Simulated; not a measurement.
# KGeF3 (model structure): convergence and level of theory in optics, part 2 of 2

Aim: to see which settings the spectrum of KGeF3 (model structure) depends on, and what each costs. The structure is a model built here, which may or may not match a known phase. It was built so: All Pb replaced by Ge and Rb replaced by K in the Pm-3m structure of RbPbF3.

DFT, PBE, plane-wave PAW, default files, scalar-relativistic, independent-particle optical response without local fields.

So far, electronic dielectric constant ε∞, mean over x, y and z (by symmetry where fewer were run): step 3 (spectrum) 3.67.

### 6. Line width, 0.03 eV (continued)

The Im ε has structure finer than the step of the table below, so its rows give means over 1 eV, whole bins alone (the curve runs from 0 to 35.6 eV). Peaks (eV: height): base run 3.9: 3.85, 8.2: 2.53, 11.9: 1.79, 20.0: 1.91, 21.4: 3.58; line width, 0.03 eV 3.8: 4.03, 8.3: 2.71, 11.9: 2.02, 20.1: 2.12, 21.4: 4.03, 21.9: 3.41.

The runs together. Table of Im ε by photon energy; means over each step:

```
photon energy (eV)  base run  line width, 0.03 eV
                 1         0                    0
                 2     0.421                0.416
                 3      1.72                 1.71
                 4      3.46                 3.48
                 5      2.83                 2.84
                 6     0.838                0.823
                 7      1.15                 1.13
                 8      2.39                 2.42
                 9      1.41                 1.40
                10     0.888                0.890
                11      1.07                 1.07
                12      1.55                 1.55
                13      1.20                 1.20
                14     0.905                0.907
                15     0.700                0.699
                16     0.586                0.581
                17     0.668                0.671
                18     0.864                0.864
                19     0.971                0.974
                20      1.47                 1.47
                21      2.08                 2.11
                22      2.02                 1.97
                23     0.576                0.577
                24     0.455                0.456
                25     0.347                0.345
                26     0.334                0.334
                27     0.322                0.320
                28     0.465                0.469
                29     0.324                0.324
                30     0.322                0.321
                31     0.292                0.292
                32     0.252                0.251
                33     0.299                0.300
                34     0.244                0.245
                35     0.220                0.220
```

ε∞ stays at 3.67, the least direct gap stays at 1.99 eV, the onset goes from 1.99 to 2.01 eV and the main peak goes from 3.93 to 3.84 eV, at about the same cost.

### 7. One more variant

In this try the input is made faulty on purpose, to show what that does.

input.yaml reads:

```yaml
crystal:
  lattice:
    - [4.4504620161, 0.0, 0.0]
    - [0.0, 4.4504620161, 0.0]
    - [0.0, 0.0, 4.4504620161]
  atoms:
    - { symbol: Ge, position: [0.5, 0.5, 0.5] }
    - { symbol: K, position: [0.0, 0.0, 0.0] }
    - { symbol: F, position: [0.5, 0.5, 0.0] }
    - { symbol: F, position: [0.5, 0.0, 0.5] }
    - { symbol: F, position: [0.0, 0.5, 0.5] }
kpoints:
  mp_grid: { grid: [5, 5, 5] }
scf:
  occupations: { method: fixed }
  max_iter: 60
hamiltonian:
  xc: pbe
  pseudopotentials: { kind: paw }
output:
  optics:
    e_range: [0, 40]
    de: 0.05
    sigma: "0.1 nm"
    nscf_kmesh: { grid: [6, 6, 6] }
    bands: auto
```

Command:

```bash
$ dft run input.yaml --threads 2 --pin off --max-ram 5120MiB --backend cpu --events-out ev --progress --plain --runs-dir out
```

The job ended after 0.02 s (2 threads of Arm Neoverse V1, shared host; peak memory 0.022 GiB).

The run ended with an error.

The program's message: “Error: YAML parse error: error: line 24 column 12: expected [energy], got [length] (`nm`)”

The change that led to it: output.optics.sigma = "0.1 nm".

The base run's input doesn't have this fault.

### 8. Runs side by side

Missteps, static runs and runs along another axis are left out of this table.

Times are for 2 threads of Arm Neoverse V1, shared host. Results by setting:

```
no.                        run  least direct gap on the mesh (eV)  absorption onset, first axis (α over 10⁴ cm⁻¹, or the direct gap if that lies higher) (eV)  main peak of Im epsilon, first axis (eV)  electronic dielectric constant ε∞, mean over x, y and z (by symmetry where fewer were run)     time  memory (GiB)
  1                   spectrum                              1.989                                                                                       1.989                                     3.931                                                                                       3.670     36 s          0.82
  2        spin-orbit coupling                              1.836                                                                                       1.942                                     3.949                                                                                       3.677  4.2 min           1.5
  3  bands for a narrow window                              1.989                                                                                       1.989                                     3.930                                                                                       3.671     18 s          0.56
  4        line width, 0.03 eV                              1.989                                                                                       2.009                                     3.841                                                                                       3.669     40 s          0.82
```

### 9. Summary of results

```
electronic dielectric constant ε∞, mean over x, y and z (by symmetry where fewer were run) (independent particles)                                  : 3.67
absorption onset, first axis (α over 10⁴ cm⁻¹, or the direct gap if that lies higher)                                                               : 1.99 eV
main peak of Im epsilon, first axis                                                                                                                 : 3.93 eV
centre of weight of the strongest loss peak in the window, first axis                                                                               : 23.7 eV
photocurrent from vertical transitions in a film 500 nm thick on a perfect mirror (two passes), AM1.5G, no front reflection, all carriers collected : 14.3 mA/cm²
```

**Reading.** ε∞ changes by under 1 % in “spin-orbit coupling”, “line width, 0.03 eV” and “bands for a narrow window”. Absorption passes 10⁴ cm⁻¹ from the direct gap on, 1.99 eV, inside the visible range. Across the runs of step 8 the least direct gap on the mesh runs from 1.84 eV (spin-orbit coupling) to 1.99 eV (spectrum), while the wall time spans a factor of 14. Excitons and phonon-assisted transitions are missing, and so are local fields; PBE gaps are as a rule too small, which pulls the onset down and ε∞ up. In the base run ε includes the program's bounded estimate of what the bands above those summed add.

[Logs are printed without paths, hosts, clocks, repeated set-up lines and the standing remarks that a program may print on its own settings, such as how far it seeks lower states.]

[Hosts, paths, dates, database ids (printed as entryN), source tags and the programs' standing remarks are cut or masked in the printed files.]
